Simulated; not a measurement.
# LiF (Fm-3m): Cs_Li, q = −1, part 2 of 2

How does the lattice of LiF (Fm-3m) respond to Cs_Li at charge −1, and which states lie at the filling edge? The model is a cell of 54 host atoms with 1 Li taken out and 1 Cs put in.

Plane-wave PAW DFT, PBEsol; relaxation and single points of a defect supercell at fixed charge in a uniform background.

So far: The starting structure; Relaxing the atoms, PBEsol.

### 3. Single point on the relaxed structure

Level of this step: plane-wave PAW DFT, PBEsol; single point of a charged defect supercell on the structure relaxed with PBEsol; PAW set soft_1.

Defect states can disperse in a cell of this size, so the energy is taken again at a 2×2×2 shifted mesh, on the relaxed structure. This run also reports how far each state near the gap is spread, and the spin density at the nuclei.

The sampling is now a 2×2×2 shifted mesh.

File qm1_M1.point/input.yaml:

```yaml
crystal:
  checkpoint: "../qm1_M1.relax.run"
  host: checkpoint
total_charge: -1
basis:
  ecutwfc: 420
  xc_grid: 2
hamiltonian:
  xc: pbesol
  pseudopotentials: { kind: paw, paw: { folder: soft_1 }, xc_functional: pbe }
kpoints:
  mp_grid: { grid: [2, 2, 2], shift: [0.5, 0.5, 0.5] }
magnetization:
  spin_polarized: true
  initial_magnetization: 1
  spin_locking: { lock_magnetization: hard }
scf:
  occupations: { method: fermi_dirac, width: 0.01 }
  max_iter: 80
output:
  forces: true
  eigenvalues: true
  charged_corrections:
    epsilon: 2.09
    static_epsilon: 9.46
    defect_position: [0.666667, 0.666667, 0.333333]
  eigenstates: { localisation: true }
  populations: true
  efg: {}
  band_densities: [{ bands: [v1, v1] }, { bands: [c1, c1] }]
  write_density: true
  write_potential: true
  volumetric_format: npy
checkpoint:
  read: "../qm1_M1.relax.run"
  write: "../qm1_M1.point.run"
  compress: false
  write_wavefunctions: false
  write_every: 100000
```

Started as:

```bash
$ dft run input.yaml --threads 4 --pin off --max-ram 7536MiB --backend cpu --events-out ev --progress --plain --runs-dir out
```

Numbers of over 12 decimals in the logs are rounded to 6 here.

What it wrote:

```text
[...]
crystal.checkpoint: the structure is that of <dir>, a `relax` run, at its step 13: its result, under pbesol at a charge of -1 e; 54 atoms read, 0 with a starting moment; crystal.structure_sha256 for this input is
Cs: output.efg is read without spin–orbit coupling, which moves field gradients at and beside such atoms by some per cent and up to a factor of two; PAW files take it under magnetization.noncollinear and magnetization.spin_orbit
[...]
Crystal: 54 atoms, lattice volume = 434.138 Å³
Basis set: ecut = 420 eV, 8441 PW (Γ), exchange–correlation on 120×120×120 points (8 copies of the dense FFT grid, shifted against one another)
Bands: 193, of which v1, the nominal top of the filled ones, is band 139 counted from 1 (138 counted from 0)
Symmetry: 1 space group operations
[...]
k-points: 4 of 8 (time reversal used)
[...]
Starting moments: Σ|m| = 1 μB on 54 of 54 sites; this step starts from the density that it was given
[...]
iter 1 solved again at ethr=5.85e-6 eV; its pass at ethr=3.10e-3 eV (dr2=1.62e-2 eV) is discarded
[...]
SCF iter   8: F=-32542.295808 eV  HF=-32542.295808 eV  |F-HF|=1.56e-9  |Δ(HF+E_count)|=   3.49e-9  Δρ=5.38e-7 (↑5.13e-7 ↓5.38e-7)  dr2=3.20e-9  dr2_m=1.54e-11  M=1.000 μB ∫|m|=1.034 μB  ethr=1.36e-11  ⟨swp⟩=6.4  Hψ=5946  notcnv=0
SCF 1 converged in 8 iterations: F = -32542.295808 eV  dr2 = 3.20e-9
[...]
SCF converged after 8 iterations
Stability checked in part: among states of this total moment the steps that led to this state did not find it unstable. No probe was made; neither looks for a lower state of another moment (fixed_total_moment; see scf.lower_state_search)
Magnetization: 1.0000 μB (139.0000 up, 138.0000 down)
Absolute magnetization: 1.0331 μB (∫|ρ↑−ρ↓|, with the PAW one-centre terms)
[...]
Per-site moments (μB) at R_I (Å): [(0.000140314, 0.697350), (0.000538784, 0.803661), (0.000672231, 0.821511), [... 51 left out ...]
Free energy (F): -32542.295808 eV
[...]
Internal energy: -32542.295808 eV  (E = F + TS)
E sigma→0 (E₀):  -32542.295808 eV
Fermi energy:    10.921503 (↑ 11.081839, ↓ 7.256792) eV
[...]
--- Forces (eV/Å), atoms counted from 1 ---
  atom   1  Li    -0.00018600    -0.00045213    -0.01871952
  atom   2  F      0.00136549     0.00025394    -0.00211857
  [... 25 atoms left out ...]
  atom  28  F      0.00113045     0.00207447    -0.06751709
  [... 3 atoms left out ...]
  atom  32  F      0.02338445    -0.10832721    -0.00771105
  atom  33  Li    -0.00177842     0.02091142     0.02313649
  atom  34  F      0.10412918    -0.02121494     0.00733631
  [... 9 atoms left out ...]
  atom  44  F     -0.10804171     0.02393822    -0.00801916
  atom  45  Li     0.01979296    -0.00240066     0.02352056
  atom  46  F     -0.02179607     0.10332190     0.00666488
  [... 2 atoms left out ...]
  atom  49  Li     0.04413142     0.04541106     0.02979445
  atom  50  F     -0.00454372    -0.00431212     0.07174752
  atom  51  Cs    -0.00064003    -0.00021947    -0.00331132
  [... 3 atoms left out ...]
  max |Σ_I F_I| component: 1.58e-6 eV/Å
--- PAW observables at the nuclei: V_zz in 10²¹ V/m², potentials from the cell's mean, atoms counted from 1 ---
  [... 54 lines on atoms farther from the defect left out ...]
  atom  28  F  V_zz =    -4.116609   η = 0.2459   by run symmetry: allowed
            electrostatic potential = -736.711008 V   contact ρ = 3115.740029 e/Å³   contact ρ_s (e/Å³): all electrons +0.309270, valence +0.342483
  [... 6 lines on atoms farther from the defect left out ...]
  atom  32  F  V_zz =    -4.150901   η = 0.2204   by run symmetry: allowed
[...]
atom  33  Li V_zz =    -0.149950   η = 0.5978   by run symmetry: allowed
[...]
atom  34  F  V_zz =    -4.146206   η = 0.2323   by run symmetry: allowed
[...]
atom  44  F  V_zz =    -4.153420   η = 0.2206   by run symmetry: allowed
[...]
atom  45  Li V_zz =    -0.149573   η = 0.6085   by run symmetry: allowed
[...]
atom  46  F  V_zz =    -4.153987   η = 0.2285   by run symmetry: allowed
[...]
atom  49  Li V_zz =    +0.090234   η = 0.3529   by run symmetry: allowed
[...]
atom  50  F  V_zz =    -4.118088   η = 0.2419   by run symmetry: allowed
[...]
atom  51  Cs V_zz =   +11.261323   η = 0.0490   by run symmetry: allowed
[...]
--- Charged-cell corrections in eV (Makov–Payne, q = -1.000 e, ε = 2.090 of the electrons, 9.460 with the ions) ---
[...]
E_corr1          = +1.314032  (monopole, q²α_M/2εL)
  F Makov-Payne    = n/a  (the rows are of the electrons' constant alone; dft place-levels tells what screens the charge)
[...]
--- Band table (eV; the first three rows and the last of 8) ---
[...]
[... further k-points left out ...]
--- Löwdin populations: 54 sites ---
  site symbol       q [e]    m [muB]
     0     Li      2.2234     0.0018
     1      F      7.7241     0.0007
  [... 25 atoms left out ...]
    27      F      7.7363     0.0074
  [... 3 atoms left out ...]
    31      F      7.7358     0.0071
    32     Li      2.2364     0.0038
    33      F      7.7360     0.0072
  [... 9 atoms left out ...]
    43      F      7.7358     0.0071
    44     Li      2.2364     0.0038
    45      F      7.7360     0.0072
  [... 2 atoms left out ...]
    48     Li      2.2779     0.0553
    49      F      7.7363     0.0073
    50     Cs      7.9783     0.0760
  [... 3 atoms left out ...]
  spilling = 0.007712 (of n_electrons = 277.000000)
--- Band densities, each state counted as filled ---
  window                                       electrons  max residual (eV)  cut levels
  bands: [v1, v1]                    1.000000 + 1.000000             3.9e-4           0
  bands: [c1, c1]                    1.000000 + 1.000000             3.8e-4           0
```

Run time: 61 s. Hardware: 4 threads of Arm Neoverse V2, shared host; peak memory 2 GiB.

Reading the cycles: dr2 is the Hartree energy of the density residual (eV), the measure of convergence; HF is the Harris–Foulkes estimate of the energy, which meets the free energy F at convergence.

Under PBEsol at a 2×2×2 shifted mesh the largest force component on this structure is 0.11 eV/Å, so it isn't at rest in these settings.

From eigenstates.tsv, first k-point; energies on the run's zero. The participation number counts the atoms that a state is spread over, of 54; bands count from 0.

```tsv
spin	band	energy (eV)	occupation	participation	largest share on	share
down	132	2.083	1.00	13.5	F28	0.14
down	133	2.146	1.00	8.4	F2	0.15
down	134	2.174	1.00	15.0	F28	0.11
down	135	3.088	1.00	6.7	Cs51	0.26
down	136	3.248	1.00	4.7	F50	0.27
down	137	3.314	1.00	6.5	Cs51	0.26
down	138	11.146	0.00	47.9	Li35	0.03
down	139	11.906	0.00	25.6	Cs51	0.13
down	140	12.025	0.00	17.0	Cs51	0.18
down	141	12.235	0.00	9.4	Cs51	0.28
down	142	12.408	0.00	45.2	Cs51	0.07
up	133	2.122	1.00	9.0	F2	0.15
up	134	2.162	1.00	15.4	F28	0.11
up	135	3.021	1.00	7.2	Cs51	0.24
up	136	3.215	1.00	4.8	F50	0.26
up	137	3.288	1.00	6.5	Cs51	0.26
up	138	10.559	1.00	17.2	Cs51	0.13
up	139	11.466	0.00	45.2	Cs51	0.06
up	140	11.857	0.00	16.8	Cs51	0.19
up	141	12.089	0.00	9.3	Cs51	0.29
up	142	12.229	0.00	30.5	Cs51	0.08
up	143	12.364	0.00	49.0	Cs51	0.05
```

Under PBEsol at the first k-point of a 2×2×2 shifted mesh, the highest filled state is spin up, spread over 17 of 54 atoms, and the lowest empty one, 0.59 eV above it, is spin down, spread over 48 of 54 atoms.

Valence electrons by atom (Löwdin), nearest atoms first, with the excess over far atoms of the same element, which can also hold differences between inequivalent host sites (the log counts sites from 0):

```tsv
atom	distance from the centre (Å)	electrons	excess
Cs51	0.01	7.978	-
F28	2.44	7.736	0.011
F44	2.44	7.736	0.011
F32	2.44	7.736	0.011
F46	2.44	7.736	0.011
F34	2.44	7.736	0.011
F50	2.45	7.736	0.011
Li45	2.91	2.236	0.011
```

The largest moments in the atoms' spheres: Cs51 0.04, F30 0.02, Li35 0.02, Li47 0.02, F54 0.02, Li37 0.02 μB.

Contact couplings A = (2/3) μ0 ge μB gN μN ρs / (2S h), for each element's most abundant magnetic isotope:

```tsv
atom	isotope	distance from the centre (Å)	contact spin density (e/Å³)	A (MHz)
F30	19F	3.66	1.49	928.6
F54	19F	3.66	1.44	899.8
Cs51	133Cs	0.01	10.2	892.8
F28	19F	2.44	0.309	192.8
F50	19F	2.45	0.307	191.1
F34	19F	2.44	0.293	182.5
F46	19F	2.44	0.291	181.5
F44	19F	2.44	0.288	179.4
F32	19F	2.44	0.287	178.9
F20	19F	3.45	0.105	65.7
```

Spin density in the ac plane at fractional y = 0.667, through the centre, with atoms of Li and Cs within 0.45 Å of it.

Ten even steps from '_' (-0.009 e/Å³) to '@' (0.063 e/Å³), each cell a mean:
```
::::..........................::::..::--==----::
......................................::::::::..
................................................
................................................
................................................
..................::::::::......................
............::::..::------::....::..............
..............--::::==++++==--::--::............
..................--++######**--::..............
..................::++##@@@@%%**--..............
..................::==**%%@@@@##==::............
....................::==**%%%%**==::............
......................::::==++==::..............
..........................__________............
..........................::..__..::::..........
........................::----..__::--::........
..........................::--..__..--::........
................................____............
................................::::::..........
..............................--==**##++--::....
............................::--++%%@@%%**==::..
..............................::++##@@@@%%**--::
................................--++##%%##**==::
::............................::::--++****++==::
```
Columns run along a (8.5 Å), rows up along c (8.5 Å). Atoms in or near the plane, at fractional coordinates: Li at (0.01, 0.99), Li at (0.01, 0.33), Li at (0.00, 0.66), Li at (0.33, 0.00), Li at (0.32, 0.33), Li at (0.33, 0.68), Li at (0.67, 0.99), Cs at (0.67, 0.33), Li at (0.67, 0.68).

Valence density in the ac plane at fractional y = 0.667, through the centre, with atoms of Li and Cs within 0.45 Å of it. It is the smooth field of the valence electrons, not physical close to the nuclei.

Values in e/Å³, 13 rows by 16 columns, each cell a mean:
```
3.9 0.9 0.1 0.1 0.2 2.1 1.1 0.1 0.1 0.1 2.2 3.0 0.2 0.1 0.1 0.7
0.1 0.1 0.1 0.1 0.1 0.1 0.1 0.1 0.1 0.1 0.1 0.1 0.1 0.1 0.1 0.1
0.1 0.1 0.1 0.1 0.1 0.1 0.1 0.1 0.1 0.1 0.1 0.1 0.1 0.1 0.1 0.1
1.4 0.1 0.1 0.1 1.7 3.1 0.2 0.1 0.1 0.5 3.4 1.1 0.1 0.1 0.1 1.6
5.1 0.6 0.1 0.1 0.8 4.1 1.0 0.1 0.1 0.2 3.0 2.8 0.1 0.1 0.1 1.9
0.3 0.2 0.1 0.1 0.1 0.1 0.1 0.1 0.1 0.1 0.1 0.1 0.1 0.1 0.1 0.1
0.1 0.1 0.1 0.1 0.1 0.1 0.1 0.1 0.3 0.5 0.4 0.2 0.1 0.1 0.1 0.1
0.6 0.1 0.1 0.1 0.6 0.6 0.1 0.1 0.6 1.1 0.9 0.9 0.3 0.1 0.1 0.7
5.7 0.8 0.1 0.1 1.9 5.7 0.8 0.1 0.4 1.0 0.2 0.5 0.9 0.2 0.1 1.9
1.0 0.4 0.1 0.1 0.2 0.9 0.4 0.1 0.1 0.5 0.9 0.9 1.1 0.4 0.1 0.1
0.1 0.1 0.1 0.1 0.1 0.1 0.1 0.1 0.1 0.1 0.3 0.5 0.5 0.3 0.1 0.1
0.1 0.1 0.1 0.1 0.2 0.2 0.1 0.1 0.1 0.1 0.1 0.1 0.1 0.1 0.1 0.1
3.2 0.3 0.1 0.1 1.6 5.1 0.7 0.1 0.1 0.3 3.7 1.6 0.1 0.1 0.1 2.0
```
Columns run along a (8.5 Å), rows up along c (8.5 Å). Atoms in or near the plane, at fractional coordinates: Li at (0.01, 0.99), Li at (0.01, 0.33), Li at (0.00, 0.66), Li at (0.33, 0.00), Li at (0.32, 0.33), Li at (0.33, 0.68), Li at (0.67, 0.99), Cs at (0.67, 0.33), Li at (0.67, 0.68).

Electrostatic potential energy in the ac plane at fractional y = 0.667, through the centre, with atoms of Li and Cs within 0.45 Å of it. With pseudopotentials it is smooth inside the atoms' cores, unlike the true potential.

Ten even steps from '_' (-28 eV) to '@' (9 eV), each cell a mean:
```
__..++@@@@@@%%--__::##@@@@@@##::__..**@@@@@@%%--
==--**%%@@@@@@%%++++##@@@@@@@@##==--**@@@@@@@@##
%%##%%@@@@@@@@@@@@%%@@@@@@@@@@@@%%##%%@@@@@@@@@@
@@@@@@@@@@@@@@@@@@@@@@@@@@@@@@@@@@@@@@@@@@@@@@@@
@@@@@@@@@@@@%%@@@@@@@@@@@@@@%%@@@@@@@@@@@@@@@@@@
%%@@@@@@@@%%**++##@@@@@@@@%%**++##@@@@@@@@@@####
--##@@@@@@%%--..::##@@@@@@%%==..::**@@@@@@%%++::
__--%%@@@@%%==____--%%@@@@@@++____::##@@@@%%++__
__..**@@@@@@##--..--##@@@@@@%%==..::**@@@@@@##--
====##@@@@@@@@%%****%%@@@@@@@@%%****##@@@@@@@@##
%%%%%%@@@@@@@@@@@@%%@@@@@@@@@@@@@@%%@@@@@@@@@@@@
@@@@@@@@@@@@@@@@@@@@@@@@@@%%%%%%@@@@@@@@@@@@@@@@
@@@@@@@@@@@@@@@@@@@@@@@@%%**++++##%%@@@@@@@@@@@@
##@@@@@@@@%%####%%@@@@@@##==------++%%@@@@@@##**
::**@@@@@@%%==..==%%@@@@##----------++%%@@%%**::
__::##@@@@%%==____==%%@@%%==----------##@@@@**..
__..++%%@@@@##::__::##@@@@**----------++%%@@%%==
++==**%%@@@@@@##==++%%@@@@%%**--------++%%@@@@%%
@@%%%%@@@@@@@@@@%%%%@@@@@@@@%%**==--==**%%@@@@@@
@@@@@@@@@@@@@@@@@@@@@@@@@@@@@@@@%%####%%@@@@@@@@
@@@@@@@@@@@@@@@@@@@@@@@@@@@@@@@@@@@@@@@@@@@@@@@@
%%@@@@@@@@%%##**##@@@@@@@@@@%%##%%@@@@@@@@@@%%##
==##@@@@@@%%==..::##@@@@@@%%++--==##@@@@@@@@**--
__--%%@@@@%%++____--%%@@@@@@++____--%%@@@@@@**..
```
Columns run along a (8.5 Å; values clipped at the 3rd and 97th percentile), rows up along c (8.5 Å). Atoms in or near the plane, at fractional coordinates: Li at (0.01, 0.99), Li at (0.01, 0.33), Li at (0.00, 0.66), Li at (0.33, 0.00), Li at (0.32, 0.33), Li at (0.33, 0.68), Li at (0.67, 0.99), Cs at (0.67, 0.33), Li at (0.67, 0.68).

From the caveats of place-levels on the PBEsol run of this state at a 2×2×2 shifted mesh, each cut to its opening words:

- charge −1 (1 μB): it parts from the run at its places by a charge that spreads by about 3 Å along one vector (1.2 Å or more is wide), by its potential at epsilon 2.09, taken for [...]
- charge −1 (1 μB): a band-filling correction moves a carrier to the host's band edge, which changes its energy by -0.155 eV
- charge −1 (1 μB): its alignment with the host at atomic sites is doubtful: the cell is too small to show whether the defect's potential has decayed: take a larger one

### 4. What came out

| Quantity | Value |
| --- | --- |
| charge | −1 |
| total moment | 1.00 μB, locked in the input |
| energy gained in the first finished relaxation of this state as set up | 14.92 eV, from the randomly displaced start |
| largest displacement from the ideal sites | 0.47 Å |
| neighbours of Cs51 | F 2.44, F 2.44, F 2.44, F 2.44, F 2.45, F 2.45 Å |
| move of Cs51 off its site | 0.00 Å |
| highest filled state at the first k-point | spin up, spread over 17 of 54 atoms |
| lowest empty state at the first k-point | 0.59 eV above it, spin down, spread over 48 of 54 atoms |

**Reading.** At charge −1 the cell relaxes by 14.92 eV from its start (a figure that depends in part on that start) in its first finished relaxation; after the last one (PBEsol) atoms stand up to 0.47 Å from the ideal sites; at the first k-point the highest filled state is spread over 17 of 54 atoms and the lowest empty one lies 0.59 eV above it. place-levels (PBEsol) holds charge −1 at 1 μB, and puts (0/−1) at 9.53 eV (with band filling) above the valence top, with a gap of 9.06 eV. The energy fell by 14.925 eV from the randomly displaced start; against the sites as typed, F50 ends farthest off, by 0.47 Å, once the mean shift is taken out. Against a neutral run at the same places, place-levels reads the difference in charge as wide (2.97 Å where it is widest against the cell, wide from 1.20 Å); the carrier so read can be that of either run. Under PBEsol at a 2×2×2 shifted mesh, the place-levels run that reads this state adds a band-filling term of -0.16 eV, which it does where it finds carriers beyond a band edge of the host. Keep in mind: the images are only 8.5 Å apart; PBEsol makes the gap too small and tends to spread out bound carriers; spin–orbit coupling, which can matter with heavy atoms, is left out; force components of up to 0.11 eV/Å remain in a run at the final settings.

[Logs are printed without paths, hosts, clocks, repeated set-up lines and the standing remarks that a program may print on its own settings, such as how far it seeks lower states.]

[Hosts, paths, dates, database ids (printed as entryN), source tags and the programs' standing remarks are cut or masked in the printed files.]

[A defect's name tells the site on which it was built; relaxed atoms can leave that site.]

[For some hosts the program warned that the k-mesh of the response run may be too coarse for force constants and the static dielectric constant; such warnings are not shown here.]
